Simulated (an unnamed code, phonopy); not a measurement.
# How Au (Gold, Fm-3m) expands on warming, part 2 of 4

Wanted: α(T), C_P(T) and B(T) of Au (Gold) in the quasi-harmonic approximation.

Experimental results on record:
- volume expansion coefficient 42.8 1e-6/K near room temperature (given in “The thermal expansion of gold: point defect concentrations and pre-melting in a face-centred cubic metal”, 2018, pmc:5884389)

unnamed code; DFT LDA, scalar-relativistic, plane waves, PAW (the session's first sound run).

So far. Step 2 (Probe on a coarse mesh): The start is under -2.1 GPa at this level and looks like a metal on this mesh. Step 4 (Tight relaxation): The residual pressure is -1.3e-4 GPa, small enough for phonons.

The database entry behind the starting cell differs from later determinations by our own check (0.1 to 0.3 % short, probably kX units), so it need not match the best structure at ambient conditions.

## 5. The quasi-harmonic study, functional LDA, q-mesh 2×2×2

Thermal expansion follows from how the free energy of the vibrations (and of the electrons in a metal) changes with strain, so the program makes strained cells, their phonons and a fit in one run.

Input file input.yaml:

```yaml
crystal:
  lattice:
    - [0.0, 2.0240522052, 2.0240522052]
    - [2.0240522052, 0.0, 2.0240522052]
    - [2.0240522052, 2.0240522052, 0.0]
  atoms:
    - { symbol: Au, position: [0.0, 0.0, 0.0] }
kpoints:
  mp_grid: { grid: [20, 20, 20] }
hamiltonian:
  xc: lda
scf:
  occupations: { method: methfessel_paxton, width: 0.2 }
  lower_state_search: "off"
output:
  eigenvalues: true
phonons:
  method: dfpt
  qmesh: [2, 2, 2]
  temperatures: { t_max: 1200.0, t_step: 50 }
  thermal_expansion: {}
```

The run is started by

```console
$ dft run input.yaml --threads 8 --pin off --max-ram 16384MiB --backend cpu --events-out ev --progress --plain --runs-dir out
```

Numbers of over 12 decimals in the logs are rounded to 6 here.

The program printed:

```text
[...]
Crystal: 1 atoms, lattice volume = 16.584 Å³
Basis set: ecut = 487.2 eV, 411 PW (Γ), exchange–correlation on 48×48×48 points (8 copies of the dense FFT grid, shifted against one another)
Bands: 14, of which v1, the nominal top of the filled ones, is band 10 counted from 1 (9 counted from 0)
Symmetry: 48 space group operations
[...]
k-points: 256 of 8000
[...]
SCF iter   1: F=—  HF=-12864.957067 eV  |F-HF|=—  |Δ(HF+E_count)|=         —  Δρ=7.84e-3  dr2=6.35e-3  ethr=1.77e-3  ⟨swp⟩=4.2  Hψ=17073  notcnv=0
[...]
SCF iter   6: F=-12864.955104 eV  HF=-12864.955104 eV  |F-HF|=7.28e-12  |Δ(HF+E_count)|=  9.46e-11  S|Δr|=    0.00e0  Δρ=2.90e-7  dr2=8.77e-12  ethr=1.00e-12  ⟨swp⟩=5.1  Hψ=17949  notcnv=0
SCF 1 converged in 6 iterations: F = -12864.955104 eV  dr2 = 8.77e-12
[...]
relax step   1: F+E_penalty+E_count = -12864.95510352 eV  Δ(F+E_penalty+E_count) = +0.000e0 eV  max|allowed force component| = 0.000e0 eV/Å  Δτ_max = 0.0000 Å  (6 SCF iters, accepted)
SCF converged after 6 iterations
[...]
Free energy (F): -12864.955104 eV
[...]
Internal energy: -12864.955230 eV  (E = F + TS)
E sigma→0 (E₀):  -12864.955135 eV
Entropy (-TS):   0.000127 eV (0.127 meV/atom)
Fermi energy:    20.990856 eV
[...]
--- Stress (GPa, compression-positive) ---
       -0.006342       0.000000      -0.000000
       -0.000000      -0.006342      -0.000000
        0.000000       0.000000      -0.006342
  P = ⅓ Tr σ = -0.0063 GPa (-0.063 kbar)
--- Band table (eV; the first three rows and the last of 256) ---
  k-point 0: bands = [... 6 lower, 16.1838, 16.1838, 17.8001, 17.8001, 35.4561, 39.5458, 39.5458, 39.5458]
  k-point 1: bands = [... 6 lower, 16.2159, 16.2159, 17.7849, 17.7849, 35.5685, 38.9715, 39.6576, 39.6576]
  k-point 2: bands = [... 6 lower, 16.3025, 16.3025, 17.7505, 17.7505, 35.8567, 37.7053, 39.9794, 39.9794]
  k-point 255: bands = [... 6 lower, 15.6810, 17.6205, 19.4115, 25.7789, 27.3714, 27.3714, 30.6327, 43.7369]
── thermal expansion: 3 new cells, 3 in all ──
thermal expansion: relaxation of cell 2
thermal expansion: relaxation of cell 3
── thermal expansion: 2 new cells, 5 in all ──
thermal expansion: relaxation of cell 4
thermal expansion: electrons of cell 4
thermal expansion: phonons of cell 4
thermal expansion: relaxation of cell 5
thermal expansion: electrons of cell 1
thermal expansion: electrons of cell 2
thermal expansion: electrons of cell 3
thermal expansion: electrons of cell 5
thermal expansion: phonons of cell 5
── thermal expansion: 6 new cells, 11 in all ──
thermal expansion: relaxation of cell 6
thermal expansion: relaxation of cell 7
thermal expansion: relaxation of cell 8
thermal expansion: relaxation of cell 9
thermal expansion: relaxation of cell 10
thermal expansion: relaxation of cell 11
thermal expansion: electrons of cell 6
thermal expansion: electrons of cell 7
thermal expansion: electrons of cell 8
thermal expansion: electrons of cell 9
thermal expansion: electrons of cell 10
thermal expansion: electrons of cell 11
thermal expansion: phonons of cell 6
thermal expansion: phonons of cell 7
thermal expansion: phonons of cell 8
--- Relaxed structure (1 steps of the walk, 1 accepted, 0 SCFs on fresh bases) ---
  F+E_penalty+E_count = -12864.95510352 eV   max|allowed force component| = 0.000e0 eV/Å
  atoms:
    - { symbol: Au, position: [0.0, 0.0, 0.0] }
--- Thermal expansion: 11 cells in 3 rounds, 0 GPa ---
  no lower state was looked for at cell 4: scf.lower_state_search: off
  without vibrations: a 2.86241, b 2.86241, c 2.86241 Å, V 16.5837 Å³, B 193.43 GPa
  at 0 K: a 2.86496, b 2.86496, c 2.86496 Å, V 16.6280 Å³, B 191.33 GPa
  zero-point expansion: a +0.089, b +0.089, c +0.089, V +0.267 %
      T/K        a/Å        b/Å        c/Å       V/Å³ | expansion of a, b, c, V (1e-6/K)   | that of V in the mean from 25 °C | C_P, C_V (J/mol K of the cell) | B_T, B_S (GPa)
     0.00    2.86496    2.86496    2.86496    16.6280 |    0.00    0.00    0.00    0.00 |   32.01 |     0.000     0.000 |   191.33   191.33
   150.00    2.86847    2.86847    2.86847    16.6892 |   12.46   12.46   12.46   37.39 |   39.80 |    23.633    23.242 |   185.39   188.50
   298.15    2.87413    2.87413    2.87413    16.7882 |   13.95   13.95   13.95   41.85 |       - |    25.614    24.680 |   177.01   183.71
   400.00    2.87833    2.87833    2.87833    16.8618 |   14.70   14.70   14.70   44.09 |   43.07 |    26.307    24.958 |   170.83   180.06
   550.00    2.88493    2.88493    2.88493    16.9781 |   15.88   15.88   15.88   47.64 |   44.92 |    27.239    25.184 |   161.06   174.20
   700.00    2.89211    2.89211    2.89211    17.1052 |   17.31   17.31   17.31   51.94 |   46.99 |    28.265    25.339 |   150.40   167.76
   850.00    2.90001    2.90001    2.90001    17.2458 |   19.15   19.15   19.15   57.46 |   49.39 |    29.512    25.471 |   138.69   160.69
  1000.00    2.90886    2.90886    2.90886    17.4042 |   21.63   21.63   21.63   64.88 |   52.28 |    31.138    25.592 |   125.69   152.92
  1150.00    2.91904    2.91904    2.91904    17.5876 |   25.18   25.18   25.18   75.53 |   55.90 |    33.426    25.710 |   111.03   144.35
  1200.00    2.92283    2.92283    2.92283    17.6561 |   26.74   26.74   26.74   80.22 |   57.33 |    34.426    25.749 |   105.67   141.28
  the static fit leaves 0.004 meV an atom of the energies and, of the stresses, 0.001 GPa of each cell's largest along a strain (root mean squares over the cells), whose Pulay part it has at -0.018 GPa
  vibrations' free energy: its fit leaves 0.0027 meV an atom at the most
  the electrons' free energy at temperature is in it; its fit leaves 0.0001 meV an atom at the most
  free energies summed between the sampled wave vectors
  estimated error of the fitted expansion in any direction: up to 0.550e-6/K, at 1200 K (an estimate, not a bound: it was exceeded on models of known expansion)
  by sums over the sampled wave vectors an expansion of the volume parts by up to 20.90e-6/K
  by a static energy of one degree less an expansion of the volume parts by up to 0.28e-6/K
```

Elapsed: 3 min, on 8 threads of Arm Neoverse V1, shared host; peak memory 1.5 GiB; 20 min of CPU time.

This step gave:

| Item | Value |
| --- | --- |
| pressure | -0.006342 GPa |
| volume expansion coefficient at 298 K | 41.85 1e-6/K |
| C_P at 298 K | 25.61 J/mol-atom/K |
| entropy at 298 K | 47.21 J/mol-atom/K |
| isothermal bulk modulus at 298 K | 177.0 GPa |
| Grüneisen parameter at 298 K | 3.035 |
| volume at 298 K | 16.79 Å³/atom |
| principal linear expansion coefficients at 298 K | 13.95, 13.95, 13.95 1e-6/K |

Strained cells of the study; zero-point energy where phonons were solved; the pressures are stresses at a fixed cutoff and can carry an offset from the finite basis. Expansion cells, by row:

```csv
cell,|a| (Å),|b| (Å),|c| (Å),V (Å³/atom),E - E_lowest (meV/atom),"pressure, compression positive (GPa)",gap (eV),zero-point energy (meV/atom)
1,2.862,2.862,2.862,16.58,0,-0.024,-,-
2,2.885,2.885,2.885,16.99,5.565,-4.345,-,-
3,2.84,2.84,2.84,16.19,5.863,4.917,-,-
4,2.863,2.863,2.863,16.59,0.001,-0.084,-,17.88
5,2.877,2.877,2.877,16.84,2.297,-2.853,-,17.09
6,2.897,2.897,2.897,17.2,12.68,-6.37,-,15.98
7,2.915,2.915,2.915,17.51,27.75,-9.045,-,15.03
8,2.932,2.932,2.932,17.83,48.11,-11.43,-,14.08
9,2.834,2.834,2.834,16.1,9.07,6.196,-,-
10,2.849,2.849,2.849,16.34,2.168,2.927,-,-
11,2.956,2.956,2.956,18.26,82.68,-14.2,-,-
```

Quasi-harmonic; a, b, c are the run's own cell vectors. Expansion, by row:

```csv
T (K),a (Å),b (Å),c (Å),alpha (deg),beta (deg),gamma (deg),cell volume (Å³/cell),alpha_a (1e-6/K),alpha_b (1e-6/K),alpha_c (1e-6/K),alpha_V (1e-6/K),C_P (J/mol-atom/K),C_V (J/mol-atom/K),S (J/mol-atom/K),B_T (GPa),B_S (GPa),Grueneisen,extrapolation,fit error (1e-6/K)
0,2.865,2.865,2.865,60,60,60,16.63,0,0,0,0,0,0,0,191.3,191.3,-,0,0
50,2.865,2.865,2.865,60,60,60,16.64,7.31,7.31,7.31,21.93,14.13,14.08,8.456,190.4,191,2.971,0,0.03
100,2.867,2.867,2.867,60,60,60,16.66,11.19,11.19,11.19,33.58,21.43,21.22,21.05,188,189.9,2.986,0,0.02
150,2.868,2.868,2.868,60,60,60,16.69,12.46,12.46,12.46,37.39,23.63,23.24,30.23,185.4,188.5,2.997,0,0.02
200,2.87,2.87,2.87,60,60,60,16.72,13.12,13.12,13.12,39.35,24.62,24.05,37.17,182.6,187,3.009,0,0.03
250,2.872,2.872,2.872,60,60,60,16.75,13.57,13.57,13.57,40.72,25.2,24.45,42.73,179.8,185.3,3.022,0,0.03
298.1,2.874,2.874,2.874,60,60,60,16.79,13.95,13.95,13.95,41.85,25.61,24.68,47.21,177,183.7,3.035,0,0.04
300,2.874,2.874,2.874,60,60,60,16.79,13.96,13.96,13.96,41.89,25.63,24.69,47.37,176.9,183.7,3.035,0,0.04
350,2.876,2.876,2.876,60,60,60,16.83,14.33,14.33,14.33,42.99,25.98,24.84,51.35,173.9,181.9,3.049,0,0.04
400,2.878,2.878,2.878,60,60,60,16.86,14.7,14.7,14.7,44.09,26.31,24.96,54.84,170.8,180.1,3.064,0,0.04
450,2.88,2.88,2.88,60,60,60,16.9,15.07,15.07,15.07,45.22,26.62,25.05,57.95,167.7,178.2,3.08,0,0.03
500,2.883,2.883,2.883,60,60,60,16.94,15.46,15.46,15.46,46.39,26.93,25.12,60.77,164.4,176.2,3.097,0,0.02
550,2.885,2.885,2.885,60,60,60,16.98,15.88,15.88,15.88,47.64,27.24,25.18,63.35,161.1,174.2,3.115,0,0.02
600,2.887,2.887,2.887,60,60,60,17.02,16.32,16.32,16.32,48.97,27.56,25.24,65.74,157.6,172.1,3.134,0,0.03
650,2.89,2.89,2.89,60,60,60,17.06,16.8,16.8,16.8,50.4,27.9,25.29,67.96,154.1,170,3.154,0,0.05
700,2.892,2.892,2.892,60,60,60,17.11,17.31,17.31,17.31,51.94,28.27,25.34,70.04,150.4,167.8,3.176,0,0.06
750,2.895,2.895,2.895,60,60,60,17.15,17.87,17.87,17.87,53.62,28.65,25.39,72,146.6,165.5,3.199,0,0.08
800,2.897,2.897,2.897,60,60,60,17.2,18.48,18.48,18.48,55.45,29.06,25.43,73.86,142.7,163.1,3.223,0,0.1
850,2.9,2.9,2.9,60,60,60,17.25,19.15,19.15,19.15,57.46,29.51,25.47,75.64,138.7,160.7,3.249,0,0.11
900,2.903,2.903,2.903,60,60,60,17.3,19.89,19.89,19.89,59.67,30,25.51,77.34,134.5,158.2,3.277,0,0.13
950,2.906,2.906,2.906,60,60,60,17.35,20.71,20.71,20.71,62.13,30.54,25.55,78.98,130.2,155.6,3.307,0,0.13
1000,2.909,2.909,2.909,60,60,60,17.4,21.63,21.63,21.63,64.88,31.14,25.59,80.56,125.7,152.9,3.34,0,0.11
1050,2.912,2.912,2.912,60,60,60,17.46,22.66,22.66,22.66,67.98,31.81,25.63,82.09,121,150.2,3.375,0,0.06
1100,2.915,2.915,2.915,60,60,60,17.52,23.83,23.83,23.83,71.5,32.56,25.67,83.59,116.1,147.3,3.413,0,0.08
1150,2.919,2.919,2.919,60,60,60,17.59,25.18,25.18,25.18,75.53,33.43,25.71,85.06,111,144.3,3.455,0,0.25
1200,2.923,2.923,2.923,60,60,60,17.66,26.74,26.74,26.74,80.22,34.43,25.75,86.5,105.7,141.3,3.501,0,0.55
```

Expansion coefficient against temperature; values in 1e-6/K:

```csv
temperature (K),volume,principal 1
0,0,0
50,21.9,7.31
100,33.6,11.2
150,37.4,12.5
200,39.4,13.1
250,40.7,13.6
298,41.9,13.9
300,41.9,14.0
350,43.0,14.3
400,44.1,14.7
450,45.2,15.1
500,46.4,15.5
550,47.6,15.9
600,49.0,16.3
650,50.4,16.8
700,51.9,17.3
750,53.6,17.9
800,55.5,18.5
850,57.5,19.1
900,59.7,19.9
950,62.1,20.7
1000,64.9,21.6
1050,68.0,22.7
1100,71.5,23.8
1150,75.5,25.2
1200,80.2,26.7
```

At 298 K the volume expansion is 41.9 × 10⁻⁶/K and B_T is 177 GPa. The q-mesh is coarse, so this is a first estimate. The program raised the cutoff to 487.2 eV by itself: with no cutoff typed, the study takes about 1.16 times the default for its relaxations and scales it with the volume for the phonons.

## 6. Quasi-harmonic fit by phonopy

This step: DFT LDA, scalar-relativistic, plane waves, PAW (phonopy 4.10.0).

This step gave:

```yaml
volume_expansion_coefficient_at_300_k: 41.79 1e-6/K
isothermal_bulk_modulus_at_300_k: 177.3 GPa
c_p_at_300_k: 25.73 J/mol-atom/K
grueneisen_parameter_at_300_k: 3.059
```

Table of energy (each curve on its own zero) by volume; values in meV/atom:

```csv
volume (Å³/atom),static,F at 0 K,F at 300 K,F at 1200 K
16.589,0,1.87,8.97,35.4
16.840,2.3,3.37,7.69,23.6
17.198,12.7,12.7,12.8,13.2
17.511,27.8,26.8,23.1,9.25
17.829,48.1,46.2,38.3,9.38
```

Phonopy-qha, vinet fit of F(V) at each temperature. Qha vinet, by row:

```csv
T (K),fitted volume (Å³/atom),alpha_V (1e-6/K),B_T (GPa),C_P (J/mol-atom/K),Grueneisen
100,16.66,32.32,188.5,21.63,2.89
150,16.69,37.02,185.8,23.91,2.988
200,16.72,39.17,183.1,24.81,3.019
250,16.75,40.6,180.2,25.34,3.04
300,16.79,41.79,177.3,25.73,3.059
350,16.83,42.9,174.2,26.06,3.078
400,16.86,44.01,171.1,26.36,3.097
450,16.9,45.15,167.9,26.66,3.117
500,16.94,46.34,164.6,26.96,3.139
550,16.98,47.61,161.2,27.27,3.161
600,17.02,48.96,157.6,27.59,3.185
650,17.06,50.41,154,27.93,3.21
700,17.1,51.99,150.3,28.29,3.237
750,17.15,53.7,146.5,28.67,3.265
800,17.2,55.57,142.5,29.09,3.295
850,17.25,57.61,138.4,29.54,3.327
900,17.3,59.86,134.2,30.03,3.361
950,17.35,62.35,129.9,30.57,3.398
1000,17.4,65.11,125.4,31.17,3.437
1050,17.46,68.19,120.8,31.84,3.478
1100,17.52,71.64,116.1,32.59,3.523
1150,17.59,75.55,111.2,33.44,3.571
```

Volume expansion coefficient against temperature; values in 1e-6/K:

```csv
temperature (K),"phonopy-qha, Vinet",unnamed code's own study
100,32.3,33.6
150,37.0,37.4
200,39.2,39.4
250,40.6,40.7
300,41.8,41.9
350,42.9,43.0
400,44.0,44.1
450,45.1,45.2
500,46.3,46.4
550,47.6,47.6
600,49.0,49.0
650,50.4,50.4
700,52.0,51.9
750,53.7,53.6
800,55.6,55.5
850,57.6,57.5
900,59.9,59.7
950,62.4,62.1
1000,65.1,64.9
1050,68.2,68.0
1100,71.6,71.5
1150,75.5,75.5
```

The fit gives a volume expansion of 41.8 × 10⁻⁶/K at 300 K, against 41.9 at 298 K from the study itself, whose static fit uses more cells.

[end of part 2 of 4]

[Logs are printed without paths, hosts, clocks, repeated set-up lines and the standing remarks that a program may print on its own settings, such as how far it seeks lower states.]

[Hosts, paths, dates, database ids (printed as entryN), source tags and the programs' standing remarks are cut or masked in the printed files.]

[A step with changed settings may run another functional than the one named; its input shows which.]
